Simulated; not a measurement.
# Bands by layer and vacuum level of the (100) face of LiPb (slab Li3Pb4), part 3 of 5

Wanted: the bands by layer, the work function or ionisation potential, and valence spectra of the (100) face of LiPb (slab Li3Pb4).

DFT, PBEsol, plane-wave PAW, default files, scalar-relativistic (the session's first sound run).

So far, work function, upper face (eV): step 3 (relaxing the atoms) 3.95; step 4 (layer-resolved bands, DOS and potential) 4.01.

## 5. With spin–orbit coupling

This step: DFT, PBEsol, plane-wave PAW, default files, with spin-orbit coupling.

Spin–orbit coupling splits and shifts levels of heavy atoms, so the bands are solved again with spinors.

Input file input.yaml:

```yaml
crystal:
  lattice:
    - [3.5418427564, 0.0, 0.0]
    - [0.0, 3.5418427564, 0.0]
    - [0.0, 0.0, 23.6255282692]
  atoms:
    - { symbol: Pb, position: [1.0, 1.0, 0.714635762] }
    - { symbol: Li, position: [0.5, 0.5, 0.6433276522] }
    - { symbol: Pb, position: [1.0, 1.0, 0.574957959] }
    - { symbol: Li, position: [0.5, 0.5, 0.5] }
    - { symbol: Pb, position: [1.0, 1.0, 0.425042041] }
    - { symbol: Li, position: [0.5, 0.5, 0.3566723478] }
    - { symbol: Pb, position: [1.0, 1.0, 0.285364238] }
kpoints:
  mp_grid: { grid: [10, 10, 1] }
  band_path:
    path: [[0.5, 0.5, 0.0], [0.0, 0.0, 0.0], [0.5, 0.0, 0.0], [0.5, 0.5, 0.0]]
    npoints: 20
scf:
  occupations: { method: fermi_dirac, width: 0.05 }
  n_extra_bands: 20
hamiltonian:
  xc: pbesol
  pseudopotentials: { kind: paw_fr }
output:
  forces: true
  write_potential: true
  volumetric_format: []
  fatbands: true
magnetization:
  noncollinear: true
  spin_orbit: true
```

Started as:

```console
dft run input.yaml --threads 4 --pin off --max-ram 12288MiB --backend cpu --events-out ev --progress --plain --runs-dir out
```

Numbers of over 12 decimals in the logs are rounded to 6 here.

What it wrote:

```text
[...]
non-collinear run that drives no moment, with spin-orbit: no starting moment large enough to seed its density (crystal.atoms[].spin), no starting occupations that ask for one, no magnetisation constraint and no magnetic field, so the semilocal B_xc is pinned to zero
Crystal: 7 atoms, lattice volume = 296.374 Å³
Basis set: ecut = 420 eV, 5795 PW (Γ), exchange–correlation on 48×48×320 points (8 copies of the dense FFT grid, shifted against one another)
Bands: 85, of which v1, the nominal top of the filled ones, is band 65 counted from 1 (64 counted from 0)
Symmetry: 16 space group operations + 16 with time reversal
[...]
k-points: 21 of 100
Projection manifold: j_resolved (fully-relativistic pseudo-atomic orbitals)
[...]
SCF iter   1: F=—  HF=-47781.735539 eV  |F-HF|=—  |Δ(HF+E_count)|=         —  Δρ=1.13e-2  dr2=5.33e0  dr2_m=0.00e0 (ungated)  ethr=3.10e-3  |M|=0.00e0 ∫|m|=0.00e0 μB  |m|>n=0.0e0 m-floor=0.0e0 τ_xc=0.0e0  β_m=1.00  ⟨swp⟩=9.3  Hψ=10102  notcnv=0  defer=100
[...]
spin=Noncollinear: LDOS preconditioning applied to the charge; magnetization (m_x, m_y, m_z) channels mix plain (no charge-response kernel on spin).
SCF iter   2: F=—  HF=-47781.150730 eV  |F-HF|=—  |Δ(HF+E_count)|=   5.85e-1  Δρ=9.55e-3  dr2=2.72e-1  dr2_m=0.00e0 (ungated)  ethr=3.10e-3  |M|=0.00e0 ∫|m|=0.00e0 μB  |m|>n=0.0e0 m-floor=0.0e0 τ_xc=0.0e0  β_m=0.90  ⟨swp⟩=3.1  Hψ=3638  notcnv=0  defer=241
[...]
SCF iter   8: F=-47781.080044 eV  HF=-47781.080044 eV  |F-HF|=2.80e-8  |Δ(HF+E_count)|=   3.35e-8  Δρ=4.90e-6  dr2=9.83e-8  dr2_m=0.00e0 (ungated)  ethr=1.54e-10  |M|=0.00e0 ∫|m|=0.00e0 μB  |m|>n=0.0e0 m-floor=0.0e0 τ_xc=0.0e0  ⟨swp⟩=23.9  Hψ=19306  notcnv=0
SCF 1 converged in 8 iterations: F = -47781.080044 eV  dr2 = 9.83e-8
[...]
SCF converged after 8 iterations
Magnetization: |M| = 0.0000 μB,  M = (+0.0000, +0.0000, +0.0000) μB
Absolute magnetization: 0.0000 μB (∫|m|)
  site 0: m = (+0.0000, +0.0000, +0.0000) μB, |m| = 0.0000 μB  (R = 1.25 Å)
  site 1: m = (+0.0000, +0.0000, +0.0000) μB, |m| = 0.0000 μB  (R = 1.23 Å)
  site 2: m = (+0.0000, +0.0000, +0.0000) μB, |m| = 0.0000 μB  (R = 1.23 Å)
  site 3: m = (+0.0000, +0.0000, +0.0000) μB, |m| = 0.0000 μB  (R = 1.27 Å)
  site 4: m = (+0.0000, +0.0000, +0.0000) μB, |m| = 0.0000 μB  (R = 1.23 Å)
  site 5: m = (+0.0000, +0.0000, +0.0000) μB, |m| = 0.0000 μB  (R = 1.23 Å)
  site 6: m = (+0.0000, +0.0000, +0.0000) μB, |m| = 0.0000 μB  (R = 1.25 Å)
Free energy (F): -47781.080044 eV
[...]
Internal energy: -47781.053952 eV  (E = F + TS)
E sigma→0 (E₀):  -47781.066998 eV
Entropy (-TS):   -0.026093 eV (-3.728 meV/atom)
Fermi energy:    2.773378 eV
[...]
--- Forces (eV/Å), atoms counted from 1 ---
  atom   1  Pb    -0.00000000     0.00000000     0.03634529
  atom   2  Li     0.00000000     0.00000000     0.01356886
  atom   3  Pb     0.00000000     0.00000000     0.04421866
  atom   4  Li     0.00000000     0.00000000     0.00000000
  atom   5  Pb     0.00000000    -0.00000000    -0.04421866
  atom   6  Li     0.00000000    -0.00000000    -0.01356886
  atom   7  Pb    -0.00000000     0.00000000    -0.03634529
  max |Σ_I F_I| component: 1.39e-17 eV/Å
--- Band table (eV; the first three rows and the last of 21) ---
  k-point 0: bands = [... 61 lower, 3.8444, 5.1563, 5.1563, 5.1650, 5.1650, 5.6256, 5.6256, 6.1691, ... 16 higher]
  k-point 1: bands = [... 61 lower, 3.5238, 4.4981, 4.4981, 4.8235, 4.8235, 5.4330, 5.4330, 5.4999, ... 16 higher]
  k-point 2: bands = [... 61 lower, 2.4943, 3.4346, 3.4346, 3.7330, 3.7330, 4.0705, 4.0705, 4.8677, ... 16 higher]
  k-point 20: bands = [... 61 lower, 1.1147, 1.1699, 1.1699, 1.3666, 1.3666, 2.3205, 2.3205, 2.9639, ... 16 higher]
```

The job ended after 4.5 min (4 threads of AMD EPYC 7R43, shared host; peak memory 2.5 GiB).

This step gave:

```
free energy               : -47781.0800 eV
energy at zero smearing   : -47781.0670 eV
smearing term TS          : 0.02609 eV
Fermi energy              : 2.773 eV
work function, upper face : 4.103 eV
work function, lower face : 4.103 eV
```

Electronic bands along the path, in eV, zero at the Fermi level; # counts the bands kept:

```tsv
point	#5	#6	#7	#8	#9	#10	#15	#16
M	-2.26	-2.26	-1.66	-1.66	-1.60	-1.60	0.19	0.19
halfway	-0.90	-0.90	-0.78	-0.78	-0.35	-0.35	0.66	0.66
Γ	-0.03	-0.03	1.07	1.07	2.38	2.38	3.40	3.40
halfway	-1.37	-1.37	-0.95	-0.95	0.12	0.12	2.30	2.30
X	-2.67	-2.67	-2.66	-2.66	-1.82	-1.82	3.08	3.08
halfway	-2.05	-2.05	-2.02	-2.02	-1.04	-1.04	0.79	0.79
M	-2.26	-2.26	-1.66	-1.66	-1.60	-1.60	0.19	0.19
```

The two runs compared:

```tsv
quantity	this run	base run	difference
work function, upper face (eV)	4.1032	4.0128	0.0904
work function, lower face (eV)	4.1032	4.0128	0.0904
```

One result that differs is the work function, upper face, 4.10 eV against 4.01 eV.

## 6. With r²SCAN

This step: DFT, r2SCAN, plane-wave PAW, default files, scalar-relativistic.

The run is repeated with r²SCAN on the same cell, to see how much the levels hang on the functional.

Input file input.yaml:

```yaml
crystal:
  lattice:
    - [3.5418427564, 0.0, 0.0]
    - [0.0, 3.5418427564, 0.0]
    - [0.0, 0.0, 23.6255282692]
  atoms:
    - { symbol: Pb, position: [1.0, 1.0, 0.714635762] }
    - { symbol: Li, position: [0.5, 0.5, 0.6433276522] }
    - { symbol: Pb, position: [1.0, 1.0, 0.574957959] }
    - { symbol: Li, position: [0.5, 0.5, 0.5] }
    - { symbol: Pb, position: [1.0, 1.0, 0.425042041] }
    - { symbol: Li, position: [0.5, 0.5, 0.3566723478] }
    - { symbol: Pb, position: [1.0, 1.0, 0.285364238] }
kpoints:
  mp_grid: { grid: [10, 10, 1] }
scf:
  occupations: { method: fermi_dirac, width: 0.05 }
  n_extra_bands: 10
hamiltonian:
  xc: r2scan
  pseudopotentials: { kind: paw }
output:
  forces: true
  write_potential: true
  volumetric_format: []
  eigenstates:
    kpoints:
      - [0.5, 0.5, 0.0]
      - [0.475, 0.475, 0.0]
      - [0.45, 0.45, 0.0]
      - [0.425, 0.425, 0.0]
      - [0.4, 0.4, 0.0]
      - [0.375, 0.375, 0.0]
      # [... 40 more points ...]
      - [0.5, 0.42857143, 0.0]
      - [0.5, 0.46428571, 0.0]
    e_range: [-8.0, 4.0]
    unfold:
      supercell_matrix: [[1, 0, 0], [0, 1, 0], [0, 0, 1]]
      layers:
        axis: 3
        edges: [0.116056, 0.390857, 0.394507, 0.605493, 0.609142, 0.883943]
```

What it wrote:

```text
[...]
Crystal: 7 atoms, lattice volume = 296.374 Å³
Basis set: ecut = 500 eV, 7591 PW (Γ), exchange–correlation on 108×108×720 points (64 copies of the dense FFT grid, shifted against one another)
Bands: 43, of which v1, the nominal top of the filled ones, is band 33 counted from 1 (32 counted from 0)
Symmetry: 16 space group operations
[...]
k-points: 21 of 100
[...]
SCF iter   1: F=—  HF=-48299.967323 eV  |F-HF|=—  |Δ(HF+E_count)|=         —  Δρ=5.11e-3  dr2=2.74e-1  dr2_τ=1.40e-2  ethr=1.77e-3  ⟨swp⟩=10.8  Hψ=5312  notcnv=0  defer=15
[...]
SCF iter   8: F=-48300.014672 eV  HF=-48300.014672 eV  |F-HF|=3.86e-9  |Δ(HF+E_count)|=   2.73e-7  Δρ=3.10e-6  dr2=4.66e-8  dr2_τ=1.73e-9  ethr=1.54e-10  ⟨swp⟩=19.4  Hψ=8240  notcnv=0
SCF 1 converged in 8 iterations: F = -48300.014672 eV  dr2 = 4.66e-8
[...]
SCF converged after 8 iterations
Free energy (F): -48300.014672 eV
[...]
Internal energy: -48299.994001 eV  (E = F + TS)
E sigma→0 (E₀):  -48300.004337 eV
Entropy (-TS):   -0.020671 eV (-2.953 meV/atom)
Fermi energy:    2.892347 eV
[...]
--- Forces (eV/Å), atoms counted from 1 ---
  atom   1  Pb     0.00000000     0.00000000     0.13470140
  atom   2  Li    -0.00000000     0.00000000     0.01339864
  atom   3  Pb     0.00000000     0.00000000     0.00749195
  atom   4  Li     0.00000000     0.00000000     0.00000000
  atom   5  Pb     0.00000000     0.00000000    -0.00749195
  atom   6  Li    -0.00000000     0.00000000    -0.01339864
  atom   7  Pb    -0.00000000     0.00000000    -0.13470140
  max |Σ_I F_I| component: 2.26e-28 eV/Å
--- Band table (eV; the first three rows and the last of 21) ---
  k-point 0: bands = [... 29 lower, 3.0759, 4.8217, 5.4142, 5.4142, 6.0154, 6.0154, 6.7573, 7.2874, ... 6 higher]
  k-point 1: bands = [... 29 lower, 3.1911, 4.2835, 4.8030, 4.9823, 5.5576, 5.9531, 6.1556, 6.4002, ... 6 higher]
  k-point 2: bands = [... 29 lower, 2.3776, 2.9061, 3.5013, 3.9736, 4.2751, 5.3409, 5.9749, 6.5629, ... 6 higher]
  k-point 20: bands = [... 29 lower, 0.6142, 0.6142, 1.8311, 1.8311, 2.3878, 2.3878, 2.7480, 4.4039, ... 6 higher]
```

The job ended after 35 s (4 threads; peak memory 1.4 GiB; 2.2 min of CPU time).

Numbers from this step:

```
free energy               : -48300.0147 eV
energy at zero smearing   : -48300.0043 eV
smearing term TS          : 0.02067 eV
Fermi energy              : 2.892 eV
work function, upper face : 4.017 eV
work function, lower face : 4.017 eV
```

A(k,E), total over k along the path and E. Zero: Fermi level.

Ten even steps from '0' (0.0 eV⁻¹) to '9' (5.6 eV⁻¹), each cell a mean:
```
000002036587344400002333210000
200001473551222300131000221002
122001564510003222100000113221
001214639400001340000000135200
000267254233233420000000041300
445683550000000232000012321254
778616710000000023233310013466
664346420000000024300000016656
001594003200000253300000245610
146643000023332103241134541232
645300210000000001558566300365
651000013000000032321210023246
000000000233333300032123333100
000000000000000000013333310000
000000000000000000001210000000
000000000000000000000000000000
000000000000000000000000000000
310000000000000000000000000013
332000000000000000000000000333
023300000000000000000000023320
210330000000000000000002323012
442023000000000000023332310344
```
Columns: k along the path (Å⁻¹) from 0 to 3.03; rows upwards: E (eV) from -7.7 to 2.34.

Peaks of A(k,E) at the labelled points: for each region the eleven nearest the zero at most, each over 6 % of that point's highest, and the highest may be left out; weight and spread sum the levels within three half widths or 0.3 eV, so near peaks share levels. Peaks of the spectral function, the first 40 of 63 rows:

```tsv
point	weight on	E (eV)	A (1/eV)	weight near the peak	rms spread of levels (eV)
M	total	-7.22	6.347	1	0
M	total	-6.28	6.356	1	0
M	total	-5.78	6.26	1	0
M	total	-2.84	12.54	2	0
M	total	-2.28	12.86	2	0
M	total	-1.06	12.89	2	0
M	total	-0.5	12.88	2	0
M	total	-0.14	6.617	1	0
M	total	1.52	6.246	1	0
M	top	-7.22	2.112	0.336	0
M	top	-6.28	2.305	0.364	0
M	top	-5.78	1.658	0.264	0
M	top	-2.84	2.149	0.34	0
M	top	-2.28	3.972	0.62	0
M	top	-1.06	4.955	0.772	0
M	top	-0.5	3.763	0.583	0
M	top	-0.14	1.892	0.285	0
M	top	1.52	2.434	0.391	0
M	middle	-7.22	2.011	0.311	0
M	middle	-6.28	1.718	0.268	0
M	middle	-5.78	2.831	0.454	0
M	middle	-2.84	7.981	1.278	0
M	middle	-2.28	4.66	0.721	0
M	middle	-1.06	2.954	0.454	0
M	middle	-0.5	5.203	0.811	0
M	middle	-0.14	2.704	0.41	0
M	middle	1.52	1.357	0.214	0
Γ	total	-3.52	6.351	1	0
Γ	total	-2	6.353	1	0
Γ	total	0.18	6.354	1	0
Γ	total	1.92	6.272	1	0
Γ	top	-3.52	1.734	0.273	0
Γ	top	-2	2.489	0.392	0
Γ	top	0.18	2.331	0.367	0
Γ	top	1.92	1.961	0.315	0
Γ	middle	-3.52	2.747	0.433	0
Γ	middle	-2	1.343	0.211	0
Γ	middle	0.18	1.587	0.249	0
Γ	middle	1.92	2.148	0.339	0
X	total	-7.44	6.195	1	0
```

From the Fermi level. Table of planar mean, electrostatic potential by z:

z (Å), planar mean, electrostatic potential (eV) and a bar from the least value:
```
      0.0       4.02 ##############################
      0.5       4.02 ##############################
      1.0       4.02 ##############################
      1.5       4.02 ##############################
      2.0       4.02 ##############################
      2.5       4.02 ##############################
      3.0       4.01 ##############################
      3.5       4.01 ##############################
      4.0       3.98 ##############################
      4.5       3.89 ##############################
      5.0       3.54 #############################
      5.5       2.24 ##########################
      6.0      -3.29 #############
      6.5      -8.46 ##
      7.0      -8.79 #
      7.5      -4.49 ###########
      8.0      -1.43 ##################
      8.5      -2.21 ################
      9.0      -1.85 #################
      9.5      -7.24 ####
     10.0      -9.19 
     10.5      -7.72 ###
     11.0      -1.68 #################
     11.5      -1.60 #################
     12.0      -1.98 ################
     12.5      -0.95 ###################
     13.0      -6.49 ######
     13.5      -9.13 
     14.0      -8.24 ##
     14.5      -2.69 ###############
     15.0      -2.06 ################
     15.5      -1.72 #################
     16.0      -2.80 ###############
     16.5      -8.31 ##
     17.0      -8.82 #
     17.5      -5.21 #########
     18.0       1.56 ########################
     18.5       3.35 ############################
     19.0       3.84 ##############################
     19.5       3.97 ##############################
     20.0       4.00 ##############################
     20.5       4.01 ##############################
     21.0       4.02 ##############################
     21.5       4.02 ##############################
     22.0       4.02 ##############################
     22.5       4.02 ##############################
     23.0       4.02 ##############################
```

Levels are drawn here with a half width of 0.05 eV, so heights of A(k,E) don't compare between steps with other widths.

Side by side:

```tsv
quantity	this run	base run	difference
work function, upper face (eV)	4.0168	4.0128	0.00400
work function, lower face (eV)	4.0168	4.0128	0.00400
```

(Part 3 of 5 ends here.)

[Logs are printed without paths, hosts, clocks, repeated set-up lines and the standing remarks that a program may print on its own settings, such as how far it seeks lower states.]

[Hosts, paths, dates, database ids (printed as entryN), source tags and the programs' standing remarks are cut or masked in the printed files.]

[Maps of the electrostatic potential energy from the program leave out the sawtooth potential of an applied field or a dipole correction, so their vacuum need not be flat; work functions include it.]
